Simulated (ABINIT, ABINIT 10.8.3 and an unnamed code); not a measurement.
**NaF (Villiaumite): Bethe-Salpeter spectra with ABINIT**

How far does the k mesh set the exciton binding of NaF (Villiaumite)?

Main program and level: ABINIT 10.8.3 and the unnamed code; PBE and many-body steps on it, plane waves.

The database entry behind the starting cell differs from later determinations by our own check (0.1 to 0.3 % short, probably kX units), so it need not match the best structure at ambient conditions.

**1. Set-up**

The structure is cubic, space group Fm-3m (No. 225). Conventional cell: a = 4.620 Å, b = 4.620 Å, c = 4.620 Å, α = 90.00°, β = 90.00°, γ = 90.00°. Nearest to Na lie 6 F at 2.31 Å. Nearest to F lie 6 Na at 2.31 Å. Farther neighbours and most contacts between anions are not listed.

The cell and positions come from the Crystallography Open Database and are kept as given unless a step says otherwise.

**2. Empty states on the mesh, 6×6×6 mesh, 151 bands**

This step: ABINIT 10.8.3; DFT, PBE, plane waves, norm-conserving pseudopotentials.

The sums over transitions need many empty states on a uniform mesh; this step solves for them.

File run.abi:

```
acell 3*1.0 Angstrom
rprim 
  0.000000000000 2.310000000000 2.310000000000
  2.310000000000 0.000000000000 2.310000000000
  2.310000000000 2.310000000000 0.000000000000
ntypat 2
znucl 11 9
natom 2
typat 1 2
xred 
  0.000000000000 0.000000000000 0.000000000000
  0.500000000000 0.500000000000 0.500000000000
pp_dirpath "pseudos"
pseudos "Na.upf, F.upf"
ecut 38
ngkpt 6 6 6
nshiftk 1
shiftk 0 0 0
kptopt 1
chksymbreak 0
irdden 1
istwfk *1
nband 151
prtvol 0
optdriver 6
gwr_task "HDIAGO"
paral_kgb 0
occopt 1
indata_prefix "in"
outdata_prefix "out"
tmpdata_prefix "tmp"
```

Run with:

```console
$ OMP_NUM_THREADS=1 mpirun -n 8 abinit run.abi > log
```

Log:

```text
.Version 10.8.3 of ABINIT. v10.8.2 released Aug 2026.

 Symmetries : space group Fm -3 m (#225); Bravais cF (face-center cubic)
[... echo of the input left out ...]
== DATASET  1 ==================================================================
-   mpi_nproc: 8, omp_nthreads: 1 (-1 if OMP is not activated)

--- !DatasetInfo
iteration_state: {dtset: 1, }
dimensions: {natom: 2, nkpt: 16, mband: 151, nsppol: 1, nspinor: 1, nspden: 1, mpw: 1874, }
cutoff_energies: {ecut:  38.0, pawecutdg:  -1.0, }
[...]
Direct band gap semiconductor
 Fundamental gap:     6.390 (eV)
   VBM:    -1.330 (eV) at k: [ 0.0000E+00,  0.0000E+00,  0.0000E+00]
   CBM:     5.060 (eV) at k: [ 0.0000E+00,  0.0000E+00,  0.0000E+00]
 Direct gap:         6.390 (eV) at k: [ 0.0000E+00,  0.0000E+00,  0.0000E+00]

== END DATASET(S) ==============================================================
================================================================================

 -outvars: echo values of variables after computation  --------
           etotal      0.0000000000E+00
            nband         151
             nkpt          16
          spgroup         225
 [... the other variables as echoed above ...]

 Calculation completed.
```

Elapsed: 5.2 s, on 8 MPI ranks of AMD EPYC 9R45, shared host; peak memory 2 GiB; 40 s of CPU time.

This step gave:

- gap: 6.390 eV
- k of the valence top: 0, 0, 0
- k of the conduction bottom: 0, 0, 0
- least direct gap: 6.390 eV
- k points computed: 16
- lowest point of the top converged band, above the valence top: 173.2584 eV

On this mesh the gap is 6.390 eV.

The density comes from a self-consistent run that is not shown.

**3. Screening, 6×6×6 mesh, 143 bands, screening to 239.5 eV**

The RPA dielectric matrix is built and inverted for each q.

This step: RPA screening on PBE, plane waves, norm-conserving pseudopotentials.

Changes to run.abi since step 2:

```diff
@@ -20,10 +20,11 @@
 chksymbreak 0
-irdden 1
 istwfk *1
-nband 151
-prtvol 0
-optdriver 6
-gwr_task "HDIAGO"
-paral_kgb 0
 occopt 1
+irdwfk 1
+optdriver 3
+nband 143
+ecuteps 8.8
+inclvkb 2
+awtr 1
+symchi 1
 indata_prefix "in"
```

Log:

```text
.Version 10.8.3 of ABINIT. v10.8.2 released Aug 2026.

 Symmetries : space group Fm -3 m (#225); Bravais cF (face-center cubic)
[... echo of the input left out ...]
== DATASET  1 ==================================================================
-   mpi_nproc: 8, omp_nthreads: 1 (-1 if OMP is not activated)

--- !DatasetInfo
iteration_state: {dtset: 1, }
dimensions: {natom: 2, nkpt: 16, mband: 143, nsppol: 1, nspinor: 1, nspden: 1, mpw: 1874, }
cutoff_energies: {ecut:  38.0, pawecutdg:  -1.0, }
[...]
--------------------------------------------------------------------------------
[... chi0 elements left out ...]
 For q-point:  0.000010 0.000020 0.000030
  dielectric constant =   1.8002
  dielectric constant without local fields =   1.9000

  Average fulfillment of the sum rule on Im[epsilon] for q-point    1 :     76.66  [%]
[... wings left out ...]
  q-point number  2        q = ( 0.166667, 0.000000, 0.000000) [r.l.u.]
--------------------------------------------------------------------------------
[... chi0 elements left out ...]
  Average fulfillment of the sum rule on Im[epsilon] for q-point    2 :     89.05  [%]

 [... 14 further q-points ...]
```

It took 21 s on 8 MPI ranks; peak memory 1.7 GiB; 2.7 min of CPU time.

This step gave:

| Item | Value |
| --- | --- |
| ε∞ with local fields, on this mesh, along the program's q direction | 1.800 |
| the same without local fields | 1.9 |
| plasma frequency | 29.91 eV |
| plane waves in the screening matrix | 181 |

Local fields lower ε∞ by 5 %.

**4. Self-energy, 6×6×6 mesh, 143 bands, screening to 239.5 eV**

The self-energy is evaluated for the states that the input lists, and the levels follow from it, in one-shot runs by the linearised quasiparticle equation.

This step: G0W0 on PBE, plane waves, norm-conserving pseudopotentials.

Changes to run.abi since step 3:

```diff
@@ -23,8 +23,15 @@
 irdwfk 1
-optdriver 3
+optdriver 4
 nband 143
+gwcalctyp 0
+ecutsigx 38
+symsigma 1
+nkptgw 1
+kptgw 
+  0.0000000000 0.0000000000 0.0000000000
+bdgw 
+  6 12
 ecuteps 8.8
-inclvkb 2
-awtr 1
-symchi 1
+irdscr 1
+ppmodel 1
 indata_prefix "in"
```

Log:

```text
.Version 10.8.3 of ABINIT. v10.8.2 released Aug 2026.

 Symmetries : space group Fm -3 m (#225); Bravais cF (face-center cubic)
[... echo of the input left out ...]
== DATASET  1 ==================================================================
-   mpi_nproc: 8, omp_nthreads: 1 (-1 if OMP is not activated)

--- !DatasetInfo
iteration_state: {dtset: 1, }
dimensions: {natom: 2, nkpt: 16, mband: 143, nsppol: 1, nspinor: 1, nspden: 1, mpw: 1874, }
cutoff_energies: {ecut:  38.0, pawecutdg:  -1.0, }
[...]
10  17.827  -7.169  -2.170  -3.210   0.903  -0.107  -5.553   1.616  19.443
       11  17.827  -7.169  -2.170  -3.210   0.903  -0.107  -5.553   1.616  19.443
       12  17.827  -7.169  -2.170  -3.210   0.903  -0.107  -5.553   1.616  19.443

== END DATASET(S) ==============================================================
================================================================================

 -outvars: echo values of variables after computation  --------
           etotal      0.0000000000E+00
            nband         143
             nkpt          16
          spgroup         225
 [... the other variables as echoed above ...]

 Calculation completed.
```

Elapsed: 3.6 s, on 8 MPI ranks; peak memory 1.4 GiB; 27 s of CPU time.

Numbers from this step:

```
G0W0 gap on the points computed              : 10.57 eV
starting gap on the mesh                     : 6.390 eV
k of the valence top                         : 0, 0, 0
k of the conduction bottom                   : 0, 0, 0
least direct G0W0 gap on the computed points : 10.57 eV
```

The gap on the mesh goes from 6.39 eV to 10.57 eV, a correction of +4.18 eV.

The gap opens by 4.175 eV; the next steps shift the empty bands rigidly by 4.175 eV.

**5. Excitons**

Light makes an electron and a hole together. The Bethe-Salpeter equation adds their screened attraction and their exchange, in a window of bands around the gap.

This step: Bethe-Salpeter equation on PBE with a scissors shift, plane waves, norm-conserving pseudopotentials.

Changes to run.abi since step 4:

```diff
@@ -23,15 +23,17 @@
 irdwfk 1
-optdriver 4
-nband 143
-gwcalctyp 0
-ecutsigx 38
-symsigma 1
-nkptgw 1
-kptgw 
-  0.0000000000 0.0000000000 0.0000000000
-bdgw 
-  6 12
-ecuteps 8.8
+optdriver 99
+bs_calctype 1
+mbpt_sciss 4.175 eV
+bs_loband 6
+nband 10
+bs_exchange_term 1
+bs_coulomb_term 11
+bs_coupling 0
+bs_algorithm 1
+bs_freq_mesh 0 17 0.1 eV
+zcut 0.15 eV
+ecuteps 4
+ecutwfn 19
+inclvkb 2
 irdscr 1
-ppmodel 1
 indata_prefix "in"
```

Log:

```text
.Version 10.8.3 of ABINIT. v10.8.2 released Aug 2026.

 Symmetries : space group Fm -3 m (#225); Bravais cF (face-center cubic)
[... echo of the input left out ...]
== DATASET  1 ==================================================================
-   mpi_nproc: 8, omp_nthreads: 1 (-1 if OMP is not activated)

--- !DatasetInfo
iteration_state: {dtset: 1, }
dimensions: {natom: 2, nkpt: 16, mband: 10, nsppol: 1, nspinor: 1, nspden: 1, mpw: 680, }
cutoff_energies: {ecut:  19.0, pawecutdg:  -1.0, }
electrons: {nelect:   1.60000000E+01, charge:   0.00000000E+00, occopt:   1.00000000E+00, tsmear:   1.00000000E-02, }

 Exciton: Calculation of dielectric properties by solving the Bethe-Salpeter equation
 in frequency domain and reciprocal space on a transitions basis set.
 Based on a program developed by L. Reining, V. Olevano, F. Sottile,
 S. Albrecht, and G. Onida. Incorporated in ABINIT by M. Giantomassi.

.Using double precision arithmetic ; gwpc =  8

[... cell and pseudopotentials left out ...]
--------------------------------------------------------------------------------

 ==== K-mesh for the wavefunctions ====
 Number of points in the irreducible wedge :    16
[... list of points left out ...]
 Together with 48 symmetry operations and time-reversal symmetry
 yields   216 points in the full Brillouin Zone.

 ==== Q-mesh for the screening function ====
 Number of points in the irreducible wedge :    16
[... list of points left out ...]
 Together with 48 symmetry operations and time-reversal symmetry
 yields   216 points in the full Brillouin Zone.

 vcoul_init : cutoff-mode = AUXILIARY_FUNCTION
 q-points for optical limit:   1
     1)      0.000010    0.000020    0.000030
 setmesh: FFT mesh size selected  =    18x   18x   18
          total number of points  =         5832

 ==== Fundamental parameters for the solution of the Bethe-Salpeter equation: ====
 Algorithm: Direct diagonalization.
 Dimension of the v, W matrices,  npweps  = 59
 Cutoff for the wavefunctions,    npwwfn  = 645
 Number of k-points in the IBZ,   nkibz   = 16
 Highest empty band included,     nband   = 10
 === Spin UP ===
 Number of resonant transitions          1296
 Lowest occupied state                   6
 Highest occupied state                  8
 Lowest unoccupied state                 9
 Highest unoccupied state                10
 Minimum frequency [eV]           Emin    =   0.00
 Maximum frequency [eV]           Emax    =  17.00
 Frequency step [eV]              dE      =   0.10
 Lorentzian broadening [eV]       eta     =   0.15
 RPA L0 with KS energies and KS wavefunctions
 Scissors operator energy [eV] =          4.17
 Local fields effects (v term) included
 Excitonic effects (W term) included
 Full W_GG' included
 W is read from an external SCR file
 Resonant-only calculation (Hermitian case)

 Calculating epsilon_Macro(q-->0,w), along the following directions:
 q = (  0.802233  0.000000  0.000000) [r.l.u.]
 q = (  0.000000  0.802233  0.000000) [r.l.u.]
 q = (  0.000000  0.000000  0.802233) [r.l.u.]
 q = ( -0.000000  0.694754  0.694754) [r.l.u.]
 q = (  0.694754  0.000000  0.694754) [r.l.u.]
 q = (  0.694754  0.694754  0.000000) [r.l.u.]
 Number of electrons calculated from density =   15.9561; Expected =   16.0000
 average of density, n =  0.095910
 r_s =    1.3552
 omega_plasma =   29.8736 [eV]

. Writing resonant excitonic Hamiltonian on file out_BSR; file size=   0.01 [Gb].
 Direct diagonalization of the resonant excitonic Hamiltonian, Matrix size= 1296
. Using LAPACK sequential version.
 Excitonic eigenvalues in eV up to n=   32
   8.66232   8.67454   8.67555   9.61205   9.61777   9.61824  10.01404  10.02131
  10.02237  10.07350  10.07451  10.15330  10.15415  10.16165  10.33609  10.33620
  10.33622  10.33774  10.33776  10.53551  10.53574  10.53646  10.54540  10.54557
  10.54834  10.55344  10.62250  10.62257  10.62258  10.64174  10.64293  10.64313

 First excitonic eigenvalue=    8.66 [eV]
 Last  excitonic eigenvalue=   22.05 [eV]

 GW  direct gap      10.56  0.00 [eV]
 EXC direct gap       8.66  0.00 [eV]
 EXC binding energy   1.90  0.00 [eV]

 Excitonic eigenvalues up to the GW energy gap [eV]
  1 (  8.66  0.00)
  2 (  8.67  0.00)
  3 (  8.68  0.00)
  4 (  9.61  0.00)
  5 (  9.62  0.00)
  6 (  9.62  0.00)
[...]
24 ( 10.55  0.00)
 25 ( 10.55  0.00)
 26 ( 10.55  0.00)

 Macroscopic dielectric function:
 omega [eV] <KS_RPA_nlf>  <GW_RPA_nlf>  <BSE>
   0.0000   1.4818   0.0000   1.3467   0.0000   1.4563   0.0000
   0.1000   1.4819   0.0001   1.3467   0.0000   1.4563   0.0001
   0.2000   1.4820   0.0003   1.3467   0.0001   1.4564   0.0002
   0.3000   1.4823   0.0004   1.3468   0.0001   1.4566   0.0004
   0.4000   1.4826   0.0006   1.3469   0.0002   1.4569   0.0005
   0.5000   1.4830   0.0007   1.3471   0.0002   1.4573   0.0006
   0.6000   1.4835   0.0008   1.3472   0.0003   1.4577   0.0007
   0.7000   1.4841   0.0010   1.3474   0.0003   1.4582   0.0008
   0.8000   1.4848   0.0011   1.3477   0.0004   1.4589   0.0010
   0.9000   1.4856   0.0013   1.3480   0.0004   1.4595   0.0011

 Writing KS-RPA macroscopic dielectric function without local fields to file: out_RPA_NLF_MDF
 Writing GW-RPA macroscopic dielectric function without local fields to file: out_GW_NLF_MDF
 Writing EXC Macroscopic dielectric function to file: out_EXC_MDF

== END DATASET(S) ==============================================================
================================================================================

 -outvars: echo values of variables after computation  --------
           etotal      0.0000000000E+00
            nband          10
             nkpt          16
          spgroup         225
 [... the other variables as echoed above ...]

 Calculation completed.
```

The job ended after 11 s (8 MPI ranks; peak memory 0.64 GiB).

Numbers from this step:

```yaml
direct_gap_of_the_transition_levels: 10.57 eV
transitions_in_the_window: 1296
first_strong_exciton_over_a_fiftieth_of_the_strongest_listed: 8.662 eV
lowest_state: 8.662 eV
binding_of_the_lowest_state_below_the_direct_gap: 1.903 eV
coulomb_term_of_one_mesh_cell: 1.301 eV
```

The binding is 1.5 times the screened Coulomb term of one mesh cell (1.30 eV), so it is not shown settled.

The lowest state lies at 8.662 eV, 1.903 eV under the direct gap.

Lines within 3 meV are set at the lowest of them, and the highest group, which the list may cut short, is left out. Exciton lines, with heights relative to the strongest:

```tsv
position (eV)	lines merged	oscillator strength, relative
8.662	1	54
8.675	2	100
9.612	1	14
9.618	2	26
10.014	1	0.0
10.021	2	0.0
10.073	2	0.0
10.153	2	0.0
10.162	1	0.0
```

The ε₂ has structure finer than the step of the table below, so its rows give means over 0.5 eV, whole bins alone (the curve runs from 0 to 16.9 eV). Peaks (eV: height): BSE 8.70: 4.85, 9.60: 1.44, 11.30: 1.23, 13.20: 1.72, 15.80: 1.40; no electron-hole interaction 11.60: 1.13, 12.90: 0.946, 13.60: 2.11, 15.60: 1.57, 16.80: 1.03; Kohn-Sham, no shift 7.40: 1.17, 8.80: 0.952, 9.50: 2.24, 11.50: 1.59, 12.60: 1.03, 14.00: 1.92, 14.90: 1.19.

Mean over the three Cartesian directions of q; broadening 0.15 eV; transition window only. Limits: finite bands, cutoff and mesh; exciton not shown settled in the k mesh. Table of ε₂ by photon energy; means over each step:

```tsv
photon energy (eV)	BSE	no electron-hole interaction	Kohn-Sham, no shift
0.5	6.1e-4	2.2e-4	7.0e-4
1.0	0.00124	4.7e-4	0.00142
1.5	0.00190	7.3e-4	0.00220
2.0	0.00263	9.8e-4	0.00310
2.5	0.00345	0.00126	0.00410
3.0	0.00443	0.00156	0.00532
3.5	0.00562	0.00190	0.00687
4.0	0.00709	0.00224	0.00893
4.5	0.00903	0.00266	0.0119
5.0	0.0116	0.00310	0.0168
5.5	0.0154	0.00370	0.0267
6.0	0.0212	0.00434	0.0739
6.5	0.0310	0.00514	0.186
7.0	0.0502	0.00615	0.278
7.5	0.0980	0.00748	0.946
8.0	0.300	0.00923	0.512
8.5	2.52	0.0118	0.500
9.0	1.42	0.0157	0.710
9.5	0.921	0.0230	1.46
10.0	0.365	0.0454	0.361
10.5	0.224	0.178	0.618
11.0	0.700	0.165	1.33
11.5	0.618	0.781	1.36
12.0	0.407	0.721	0.473
12.5	0.380	0.353	0.841
13.0	0.812	0.740	0.866
13.5	0.822	1.31	0.959
14.0	0.501	0.643	1.73
14.5	0.747	0.413	1.23
15.0	0.657	1.13	0.849
15.5	1.08	1.47	0.444
16.0	1.25	0.722	0.277
16.5	1.05	0.651	0.266
```

**6. Triplet (no exchange term)**

Changes to run.abi since step 5:

```diff
@@ -28,3 +28,3 @@
 nband 10
-bs_exchange_term 1
+bs_exchange_term 0
 bs_coulomb_term 11
@@ -32,3 +32,3 @@
 bs_algorithm 1
-bs_freq_mesh 0 17 0.1 eV
+bs_freq_mesh 0 15 0.1 eV
 zcut 0.15 eV
```

Log:

```text
.Version 10.8.3 of ABINIT. v10.8.2 released Aug 2026.

 Symmetries : space group Fm -3 m (#225); Bravais cF (face-center cubic)
[... echo of the input left out ...]
== DATASET  1 ==================================================================
-   mpi_nproc: 8, omp_nthreads: 1 (-1 if OMP is not activated)

--- !DatasetInfo
iteration_state: {dtset: 1, }
dimensions: {natom: 2, nkpt: 16, mband: 10, nsppol: 1, nspinor: 1, nspden: 1, mpw: 680, }
cutoff_energies: {ecut:  19.0, pawecutdg:  -1.0, }
electrons: {nelect:   1.60000000E+01, charge:   0.00000000E+00, occopt:   1.00000000E+00, tsmear:   1.00000000E-02, }

 Exciton: Calculation of dielectric properties by solving the Bethe-Salpeter equation
 in frequency domain and reciprocal space on a transitions basis set.
 Based on a program developed by L. Reining, V. Olevano, F. Sottile,
 S. Albrecht, and G. Onida. Incorporated in ABINIT by M. Giantomassi.

.Using double precision arithmetic ; gwpc =  8

[... cell and pseudopotentials left out ...]
--------------------------------------------------------------------------------

 ==== K-mesh for the wavefunctions ====
 Number of points in the irreducible wedge :    16
[... list of points left out ...]
 Together with 48 symmetry operations and time-reversal symmetry
 yields   216 points in the full Brillouin Zone.

 ==== Q-mesh for the screening function ====
 Number of points in the irreducible wedge :    16
[... list of points left out ...]
 Together with 48 symmetry operations and time-reversal symmetry
 yields   216 points in the full Brillouin Zone.

 vcoul_init : cutoff-mode = AUXILIARY_FUNCTION
 q-points for optical limit:   1
     1)      0.000010    0.000020    0.000030
 setmesh: FFT mesh size selected  =    18x   18x   18
[...]
average of density, n =  0.095910
 r_s =    1.3552
 omega_plasma =   29.8736 [eV]

. Writing resonant excitonic Hamiltonian on file out_BSR; file size=   0.01 [Gb].
 Direct diagonalization of the resonant excitonic Hamiltonian, Matrix size= 1296
. Using LAPACK sequential version.
 Excitonic eigenvalues in eV up to n=   32
   8.58096   8.59623   8.59739   9.58905   9.59527   9.59573  10.01403  10.02090
  10.02204  10.06691  10.06805  10.14306  10.14413  10.15205  10.33604  10.33616
  10.33618  10.33774  10.33776  10.35185  10.53291  10.53318  10.53368  10.54157
  10.54177  10.54573  10.62249  10.62257  10.62257  10.64174  10.64292  10.64312

 First excitonic eigenvalue=    8.58 [eV]
 Last  excitonic eigenvalue=   22.04 [eV]

 GW  direct gap      10.56  0.00 [eV]
 EXC direct gap       8.58  0.00 [eV]
 EXC binding energy   1.98  0.00 [eV]

 Excitonic eigenvalues up to the GW energy gap [eV]
  1 (  8.58  0.00)
  2 (  8.60  0.00)
  3 (  8.60  0.00)
[...]
25 ( 10.54  0.00)
 26 ( 10.55  0.00)

 Macroscopic dielectric function:
 omega [eV] <KS_RPA_nlf>  <GW_RPA_nlf>  <BSE>
   0.0000   1.4818   0.0000   1.3467   0.0000   1.4629   0.0000
   0.1000   1.4819   0.0001   1.3467   0.0000   1.4629   0.0001
   0.2000   1.4820   0.0003   1.3467   0.0001   1.4630   0.0003
[...]
0.8000   1.4848   0.0011   1.3477   0.0004   1.4656   0.0010
   0.9000   1.4856   0.0013   1.3480   0.0004   1.4663   0.0011

 Writing KS-RPA macroscopic dielectric function without local fields to file: out_RPA_NLF_MDF
 Writing GW-RPA macroscopic dielectric function without local fields to file: out_GW_NLF_MDF
 Writing EXC Macroscopic dielectric function to file: out_EXC_MDF

== END DATASET(S) ==============================================================
================================================================================

 -outvars: echo values of variables after computation  --------
           etotal      0.0000000000E+00
            nband          10
             nkpt          16
          spgroup         225
 [... the other variables as echoed above ...]

 Calculation completed.
```

Wall time 11 s (8 MPI ranks); peak memory 0.64 GiB.

The lowest triplet lies at 8.581 eV; without spin-orbit coupling triplets are dark, so no spectrum is read.

(Part 1 of 3 ends here.)

[Paths, hosts, dates, memory and timing lines, banners, echoed tables and standing remarks are left out of the program output.]

[Logs are printed without paths, hosts, clocks, repeated set-up lines and the standing remarks that a program may print on its own settings, such as how far it seeks lower states.]

[Runs of the session that timed out or met a known fault of the program may be left out.]

[Hosts, paths, dates, database ids (printed as entryN), source tags and the programs' standing remarks are cut or masked in the printed files.]

[G0W0 gaps are taken among the corrected bands and points alone; a level outside them can change the order at an edge.]

[Where the unnamed code stands beside ABINIT at settings called matched, ABINIT's density can come from a denser mesh and the files from another edition; pairs whose starting gaps differed by over 0.03 eV were left out, so agreement reads better than it is.]
